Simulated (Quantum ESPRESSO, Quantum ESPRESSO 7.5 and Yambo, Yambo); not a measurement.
# PbO (P4/nmm): G0W0 on several meshes in Yambo

Wanted: mesh dependence of G0W0 for PbO (P4/nmm).

Calculated with Quantum ESPRESSO 7.5 and Yambo 5.3.0; PBE and many-body steps on it, plane waves.

The database entry behind the starting cell differs from later determinations by our own check (c about 1 % long), so it need not match the best structure at ambient conditions.

## (1) The starting structure

It takes space group P4/nmm (No. 129, tetragonal). The conventional cell has a = 3.960 Å, b = 3.960 Å, c = 5.070 Å, α = 90.00°, β = 90.00°, γ = 90.00°. Pb has 4 O at 2.32 Å nearest. Nearest to O lie 4 Pb at 2.32 Å. Farther neighbours and most contacts between anions are not listed.

Coordinates:

```cif
data_structure
_symmetry_space_group_name_H-M 'P4/nmm:1'
_symmetry_Int_Tables_number 129
_cell_length_a 3.9600
_cell_length_b 3.9600
_cell_length_c 5.0700
_cell_angle_alpha 90.000
_cell_angle_beta 90.000
_cell_angle_gamma 90.000
_cell_volume 79.51
loop_
_atom_site_label
_atom_site_type_symbol
_atom_site_symmetry_multiplicity
_atom_site_Wyckoff_symbol
_atom_site_fract_x
_atom_site_fract_y
_atom_site_fract_z
_atom_site_occupancy
Pb1 Pb 2 c 0.00000 0.50000 0.23851 1
O1 O 2 a 0.00000 0.00000 0.00000 1
```

The cell and positions come from the Crystallography Open Database and are kept as given unless a step says otherwise. Spin-orbit coupling is left out unless a step names it.

## (2) Empty states on the mesh, 4×4×2 mesh, 359 bands

This step: Quantum ESPRESSO 7.5; DFT, PBE, plane waves, norm-conserving pseudopotentials.

The sums over transitions need many empty states on a uniform mesh; this step solves for them.

Contents of pw.in:

```
&control
  calculation = 'nscf'
  prefix = 'x'
  outdir = 'o'
  pseudo_dir = 'pseudo'
/
&system
  ibrav = 0
  nat = 4
  ntyp = 2
  ecutwfc = 76.0
  nbnd = 359
  force_symmorphic = .true.
/
&electrons
  conv_thr = 1e-9
  electron_maxstep = 80
  diago_full_acc = .true.
  diago_thr_init = 5e-6
/
ATOMIC_SPECIES
  Pb 207.2 Pb.upf
  O 15.999 O.upf
CELL_PARAMETERS angstrom
  3.9600000000 0.0000000000 0.0000000000
  0.0000000000 3.9600000000 0.0000000000
  0.0000000000 0.0000000000 5.0700000000
ATOMIC_POSITIONS crystal
  Pb 0.0000000000 0.5000000000 0.2385140000
  Pb 0.5000000000 0.0000000000 0.7614860000
  O 0.0000000000 0.0000000000 0.0000000000
  O 0.5000000000 0.5000000000 0.0000000000
K_POINTS automatic
  4 4 2 0 0 0
```

Started as:

```sh
$ OMP_NUM_THREADS=1 mpirun -n 4 pw.x -nk 4 -in pw.in > pw.out
```

The program printed:

```text
Program PWSCF v.7.5 starts

     This program is part of the open-source Quantum ESPRESSO suite
     for quantum simulation of materials; please cite
         "P. Giannozzi et al., J. Phys.:Condens. Matter 21 395502 (2009);
         "P. Giannozzi et al., J. Phys.:Condens. Matter 29 465901 (2017);
         "P. Giannozzi et al., J. Chem. Phys. 152 154105 (2020);
     in publications or presentations arising from this work. More details at

     Atomic positions and unit cell read from directory:
     o/x.save/

     Message from routine setup:
[...]
44.5791  45.4382  45.7789  46.5083  46.5506  46.8209  47.3083  47.4017
     [... 33 further rows ...]
   146.4454 146.6630 146.9594 146.9599 147.7785 148.3308 149.0431 149.0727
   149.2795 149.3844 149.6523 149.6600 150.4401 150.7393 150.7730

          k = 0.0000 0.2500-0.3905 (  6018 PWs)   bands (ev):

     [... further k-points ...]

     highest occupied, lowest unoccupied level (ev):    10.4903   11.6307

     XML data file, pseudopotentials, collected wavefunctions

=------------------------------------------------------------------------------=
   JOB DONE.
=------------------------------------------------------------------------------=
```

Run time: 1.9 min. Hardware: 4 MPI ranks of Arm Neoverse V1, shared host; peak memory 0.98 GiB; 7.6 min of CPU time.

This step gave:

```yaml
gap: 1.140 eV
k_of_the_valence_top: 0, 0, 0
k_of_the_conduction_bottom: -0.5, -0.5, 0
least_direct_gap: 2.140 eV
k_points_computed: 12
lowest_point_of_the_top_converged_band_above_the_valence_top: 138.5270 eV
```

On this mesh the gap is 1.140 eV.

The density comes from a self-consistent run that is not shown.

## (3) Conversion and set-up

This step: Yambo 5.3.0; conversion and set-up on PBE, plane waves, norm-conserving pseudopotentials.

The states are converted to the many-body program's format and the q mesh is built.

Started as:

```sh
$ (cd o/x.save; p2y > p2y.log; mv SAVE ../..); yambo > setup.log
```

The program printed:

```text
 Yambo, version 5.3.0

 [02] CORE Variables Setup
 =========================

  [02.01] Unit cells
  ==================

  Cell kind             :  Unknown
  Atoms in the cell     :  Pb  O
  number of Pb atoms    :  2
  number of O  atoms    :  2

  List of atomic masses
  Mass of Pb    :  207.2000
  Mass of O     :  15.99900

  List of atomic coordinates    : [cc]
  Pb1       :  0.000000  3.741658  2.285182  order 1
  Pb2       :  3.741658  0.000000  7.295730  order 2
  O1       :  0.000000  0.000000  0.000000  order 3
  O2       :  3.741658  3.741658  0.000000  order 4

[...]
K/Q-points units:
 rlu = crystal or reduced units; cc = cartesian coordinates; iku = interal k-units

 Q [ 1]         [rlu]:  0.000000  0.000000  0.000000
 Q [ 2]         [rlu]:  0.000000  0.000000 -0.500000
 Q [ 3]         [rlu]:  0.000000  0.250000  0.000000
[...]
Q [ 8]         [rlu]:  0.250000  0.250000 -0.500000
 Q [ 9]         [rlu]:  0.250000 -0.500000  0.000000
 Q [10]         [rlu]:  0.250000 -0.500000 -0.500000
 Q [11]         [rlu]: -0.500000 -0.500000  0.000000
 Q [12]         [rlu]: -0.500000 -0.500000 -0.500000

  [03.01] X indexes
  =================

   [03.01.01] Sigma indexes
   ========================

 [06] Game Over & Game summary
```

## (4) 4×4×2

G0W0 replaces the xc potential by the self-energy, built once from these orbitals. Only a window of levels is corrected, while the sums run over the empty bands that the input names.

This step: G0W0 on PBE, plane waves, norm-conserving pseudopotentials.

Contents of gw2.in:

```
HF_and_locXC
gw0
dyson
ppa
em1d
rim_cut
RandQpts= 1000000
RandGvec= 1 RL
EXXRLvcs= 76 Ry
VXCRLvcs= 304 Ry
Chimod= "HARTREE"
% BndsRnXp
 1 | 163 |
%
NGsBlkXp= 11.5 Ry
% LongDrXp
 1 | 1 | 1 |
%
% GbndRnge
 1 | 163 |
%
DysSolver= "n"
ExtendOut
PPAPntXp= 27.21138 eV
% QPkrange
 1 | 1 | 27 | 30 |
 11 | 11 | 27 | 30 |
%
```

Started as:

```sh
$ OMP_NUM_THREADS=1 mpirun -n 4 yambo -F gw2.in -J gw2 -C gw2 > gw2.log
```

The program printed:

```text
 Yambo, version 5.3.0

 [02] CORE Variables Setup
 =========================

  [... cell, symmetries and grids as in the set-up ...]

  [02.05] Energies & Occupations
  ==============================

  [X] === General ===
  [X] Electronic Temperature                        :  0.000000  0.000000 [eV K]
  [X] Bosonic    Temperature                        :  0.000000  0.000000 [eV K]
  [X] Finite Temperature mode                       : no
  [X] El. density                                   :  0.70435E+24 [cm-3]
  [X] Fermi Level                                   :  10.49034 [eV]

  [X] === Gaps and Widths ===
  [X] Conduction Band Min                           :  1.140379 [eV]
  [X] Valence Band Max                              :  0.000000 [eV]
  [X] Filled Bands                                  :  28
  [X] Empty Bands                                   :    29   359
  [X] Direct Gap                                    :  2.139783 [eV]
  [X] Direct Gap localized at k                     :  11
  [X] Indirect Gap                                  :  1.140379 [eV]
  [X] Indirect Gap between kpts                     :   1  11
  [X] Last valence band width                       :  1.733881 [eV]
  [X] 1st conduction band width                     :  2.397823 [eV]

 [03] Transferred momenta grid and indexing
 ==========================================

 IBZ Q-points                                      :  12
 BZ  Q-points                                      :   32

 K/Q-points units:
 rlu = crystal or reduced units; cc = cartesian coordinates; iku = interal k-units

 Q [ 1]         [rlu]:  0.000000  0.000000  0.000000
 Q [ 2]         [rlu]:  0.000000  0.000000 -0.500000
 Q [ 3]         [rlu]:  0.000000  0.250000  0.000000
 Q [ 4]         [rlu]:  0.000000  0.250000 -0.500000
 Q [ 5]         [rlu]:  0.000000 -0.500000  0.000000
 Q [ 6]         [rlu]:  0.000000 -0.500000 -0.500000
 Q [ 7]         [rlu]:  0.250000  0.250000  0.000000
 Q [ 8]         [rlu]:  0.250000  0.250000 -0.500000
 Q [ 9]         [rlu]:  0.250000 -0.500000  0.000000
 Q [10]         [rlu]:  0.250000 -0.500000 -0.500000
 Q [11]         [rlu]: -0.500000 -0.500000  0.000000
 Q [12]         [rlu]: -0.500000 -0.500000 -0.500000

 [04] Coloumb potential Random Integration (RIM)
 ===============================================

  [04.01] RIM initialization
  ==========================

  * Diagonal components only detected *

  8 x (sBL volume)        :  0.115581 [a.u.]
  sBZ random points       :  1000000
  Points outside the sBZ  :   7992674
  RL volume               :  0.462322 [a.u.]
  Integrated volume       :  0.462746 [a.u.]

  [04.02] RIM integrals
  =====================

  Gamma point sphere radius             :  0.088358 [a.u.]
  Points outside the sphere             :   799859
  [Int_sBZ(q=0) 1/q^2]*(Vol_sBZ)^(-1/3) =:  7.508321
                                 should be <:  7.795600

  Summary of Coulomb integrals for non-metallic bands |Q|[au] RIM/Bare

  Q [1] 0.100000E-4 0.963149 * Q [3] 0.209906 0.939180
  Q [7] 0.296853 0.985912 * Q [2] 0.327901 1.190425
  Q [4] 0.389333 1.098551 * Q [5] 0.419813 0.988250
  Q [8] 0.442313 1.058096 * Q [9] 0.469365 0.992508
  Q [6] 0.532693 1.023701 * Q [10] 0.572558 1.017510
  Q [11] 0.593705 0.996346 * Q [12] 0.678237 1.008321

 [WARNING] [Xp] User bands 1-163 break level degeneracy

 [05] Dipoles
 ============

  [05.01] Setup: observables and procedures
  =========================================

  [WARNING] [x,Vnl] slows the Dipoles computation. To neglect it rename the ns.kb_pp file

 [06] Dynamic Dielectric Matrix (PPA)
 ====================================

 [WR./gw2//ndb.pp]---------------------------------------------------------------
  Brillouin Zone Q/K grids (IBZ/BZ)                :   12   32   12   32
  RL vectors                                       :   7421 [WF]
  Coulomb cutoff potential                         : none
  Electronic Temperature                           :  0.000000 [K]
  Bosonic    Temperature                           :  0.000000 [K]
  PPA    diel. fun.  energies                      : Perdew, Burke & Ernzerhof(X)+Perdew, Burke & Ernzerhof(C)
  wavefunctions                                    : Perdew, Burke & Ernzerhof(X)+Perdew, Burke & Ernzerhof(C)
  Global Gauge                                     : length
  X matrix size                                    :   379
  X band range                                     :    1  163
  X e/h energy range                               : -1.000000 -1.000000 [eV]
  X Time ordering                                  : R
  X Hxc Kernel                                     : HARTREE
  X Drude frequency                                :  0.000000  0.000000
  X poles                                          :  100.0000 [o/o]
  RL vectors in the sum                            :   7421
  [r,Vnl] included                                 : yes
  Field direction                                  :  0.577350E-5  0.577350E-5  0.577350E-5
  BZ energy Double Grid                            : no
  BZ energy DbGd points                            : 0
  BZ Q point size factor                           : -1.000000
  X Optical Averaged directions                    : none

 [07] Local Exchange-Correlation + Non-Local Fock
 ================================================

 [VXC] Plane waves :   48109
 [EXS] Plane waves :   6039

 QP @ state[ 1 ] K range:  1  1
 QP @ state[ 1 ] b range:  27  30
 QP @ state[ 2 ] K range:  11  11
 QP @ state[ 2 ] b range:  27  30

 [xc] Functional : Perdew, Burke & Ernzerhof(X)+Perdew, Burke & Ernzerhof(C)
 [xc] LIBXC used to calculate xc functional
  PP Number of Atomic Species                      :  2
  NLCC RL compoments                               :   48109
  PP Number of Atomic Species                      :  2
  NLCC RL compoments                               :   48109

 [xc] E_xc :  -38.90205 [Ha]
      E_xc :  -77.80409 [Ry]

  Local XC kind (lXC) : Perdew, Burke & Ernzerhof(X)+Perdew, Burke & Ernzerhof(C)
  Non-Local XC kind (nlXC) : Hartree-Fock

  Corrections @ K [1] :  [eV]
 <27|nlXC|27> = -24.38328 -0.25504E-16 <27|lXC|27> = -19.64461 -0.18882E-15
 <28|nlXC|28> = -20.42666  0.12505E-18 <28|lXC|28> = -18.04756  0.18882E-15
 <29|nlXC|29> = -8.474783  0.15666E-17 <29|lXC|29> = -12.42384 -0.18882E-15
 <30|nlXC|30> = -6.816506 -0.10357E-17 <30|lXC|30> = -11.34140  0.000000

  Corrections @ K [11] :  [eV]
 <27|nlXC|27> = -24.98348  0.11082E-16 <27|lXC|27> = -20.40860  0.37763E-15
 <28|nlXC|28> = -24.98344 -0.46368E-17 <28|lXC|28> = -20.40860  0.25962E-15
 <29|nlXC|29> = -6.808484 -0.42786E-17 <29|lXC|29> = -10.08601  0.11801E-16
 <30|nlXC|30> = -6.808486 -0.24535E-17 <30|lXC|30> = -10.08601  0.47204E-16

 [08] Dyson equation: Newton solver
 ==================================

  [08.01] G0W0 (W PPA)
  ====================

  [  GW  ] Bands range     :    1  163
  [GW/PPA] G damping       :  0.100000 [eV]

  QP @ state[ 1 ] K range:  1  1
  QP @ state[ 1 ] b range:  27  30
  QP @ state[ 2 ] K range:  11  11
  QP @ state[ 2 ] b range:  27  30

   Sc/G bands                                       :    1  163
   Sc/G damping                                     :  0.100000 ev
   Sc bands terminator                              : no
   Sx RL components                                 :   6039

   QP @ state[ 1 ] K range                          :  1  1
   QP @ state[ 1 ] b range                          :  27  30
   QP @ state[ 2 ] K range                          :  11  11
   QP @ state[ 2 ] b range                          :  27  30
   GF energies kind                                 : Perdew, Burke & Ernzerhof(X)+Perdew, Burke & Ernzerhof(C)
   GF WF`s kind                                     : Perdew, Burke & Ernzerhof(X)+Perdew, Burke & Ernzerhof(C)
   Xs energies kind                                 : Perdew, Burke & Ernzerhof(X)+Perdew, Burke & Ernzerhof(C)
   Xs WF`s kind                                     : Perdew, Burke & Ernzerhof(X)+Perdew, Burke & Ernzerhof(C)

 [11] Game Over & Game summary
```

This step gave:

```yaml
g0w0_gap_on_the_points_computed: 1.229 eV
starting_gap_on_the_mesh: 1.140 eV
k_of_the_valence_top: 0, 0, 0
k_of_the_conduction_bottom: -0.5, -0.5, 0
least_direct_g0w0_gap_on_the_computed_points: 2.111 eV
z_at_the_valence_top: 0.7884
z_at_the_conduction_bottom: 0.8360
```

The gap on the mesh goes from 1.14 eV to 1.23 eV, a correction of +0.09 eV.

## (5) Empty states on the mesh, 2×2×2 mesh, 163 bands

This step: Quantum ESPRESSO 7.5; DFT, PBE, plane waves, norm-conserving pseudopotentials.

pw.in: that of step 2 with these lines changed.

```diff
@@ -11,3 +11,3 @@
   ecutwfc = 76.0
-  nbnd = 359
+  nbnd = 163
   force_symmorphic = .true.
@@ -33,2 +33,2 @@
 K_POINTS automatic
-  4 4 2 0 0 0
+  2 2 2 0 0 0
```

Started as:

```sh
$ OMP_NUM_THREADS=1 mpirun -n 4 pw.x -nk 4 -in pw.in > pw.out
```

The program printed:

```text
[banner, memory and clock lines left out]
Program PWSCF v.7.5 starts

     Atomic positions and unit cell read from directory:
     o/x.save/

     Message from routine setup:
     using ibrav=0 with symmetry is DISCOURAGED, use correct ibrav instead

     G-vector sticks info

     bravais-lattice index     =            0
     lattice parameter (alat)  =       7.4833  a.u.
     unit-cell volume          =     536.5311 (a.u.)^3
     number of atoms/cell      =            4
     number of atomic types    =            2
     number of electrons       =        56.00
[...]
[... 9 further rows ...]
[...]
86.1723  86.1976  86.1976

          k = 0.0000-0.5000 0.0000 (  6016 PWs)   bands (ev):

  -128.2830-128.2830 -69.9773 -69.9773 -69.9771 -69.9771 -69.9732 -69.9732
[...]
44.6720  44.6720  46.0134  46.0134  46.0900  46.0900  47.0363  47.0363
     [... 9 further rows ...]
    80.7604  80.7604  81.5441  81.5441  82.6827  82.6827  85.0848  85.0848
    85.6546  85.6546  86.0681

          k = 0.0000-0.5000-0.3905 (  6020 PWs)   bands (ev):

     [... further k-points ...]

     highest occupied, lowest unoccupied level (ev):    10.4903   11.6307

     XML data file, pseudopotentials, collected wavefunctions
```

Elapsed: 22 s, on 4 MPI ranks; peak memory 0.55 GiB; 87 s of CPU time.

Numbers from this step:

* gap: 1.140 eV
* k of the valence top: 0, 0, 0
* k of the conduction bottom: -0.5, -0.5, 0
* least direct gap: 2.140 eV
* k points computed: 6
* lowest point of the top converged band, above the valence top: 73.7953 eV

On this mesh the gap is 1.140 eV.

## (6) Conversion and set-up

This step: Yambo 5.3.0; conversion and set-up on PBE, plane waves, norm-conserving pseudopotentials.

Started as:

```sh
$ (cd o/x.save; p2y > p2y.log; mv SAVE ../..); yambo > setup.log
```

The program printed:

```text
 Yambo, version 5.3.0

 [02] CORE Variables Setup
 =========================

  [02.01] Unit cells
  ==================

  Cell kind             :  Unknown
  Atoms in the cell     :  Pb  O
  number of Pb atoms    :  2
  number of O  atoms    :  2

  List of atomic masses
  Mass of Pb    :  207.2000
  Mass of O     :  15.99900

  List of atomic coordinates    : [cc]
  Pb1       :  0.000000  3.741658  2.285182  order 1
  Pb2       :  3.741658  0.000000  7.295730  order 2
  O1       :  0.000000  0.000000  0.000000  order 3
  O2       :  3.741658  3.741658  0.000000  order 4

[...]
==========================================

 IBZ Q-points                                      :   6
 BZ  Q-points                                      :   8

 K/Q-points units:
 rlu = crystal or reduced units; cc = cartesian coordinates; iku = interal k-units

 Q [1]          [rlu]:  0.000000  0.000000  0.000000
 Q [2]          [rlu]:  0.000000  0.000000 -0.500000
 Q [3]          [rlu]:  0.000000 -0.500000  0.000000
 Q [4]          [rlu]:  0.000000 -0.500000 -0.500000
 Q [5]          [rlu]: -0.500000 -0.500000  0.000000
 Q [6]          [rlu]: -0.500000 -0.500000 -0.500000

  [03.01] X indexes
  =================

   [03.01.01] Sigma indexes
   ========================

 [06] Game Over & Game summary
```

(Part 1 of 2 ends here.)

[Paths, hosts, dates, memory and timing lines, banners, echoed tables and standing remarks are left out of the program output.]

[Logs are printed without paths, hosts, clocks, repeated set-up lines and the standing remarks that a program may print on its own settings, such as how far it seeks lower states.]

[Runs of the session that timed out or met a known fault of the program may be left out.]

[Hosts, paths, dates, database ids (printed as entryN), source tags and the programs' standing remarks are cut or masked in the printed files.]
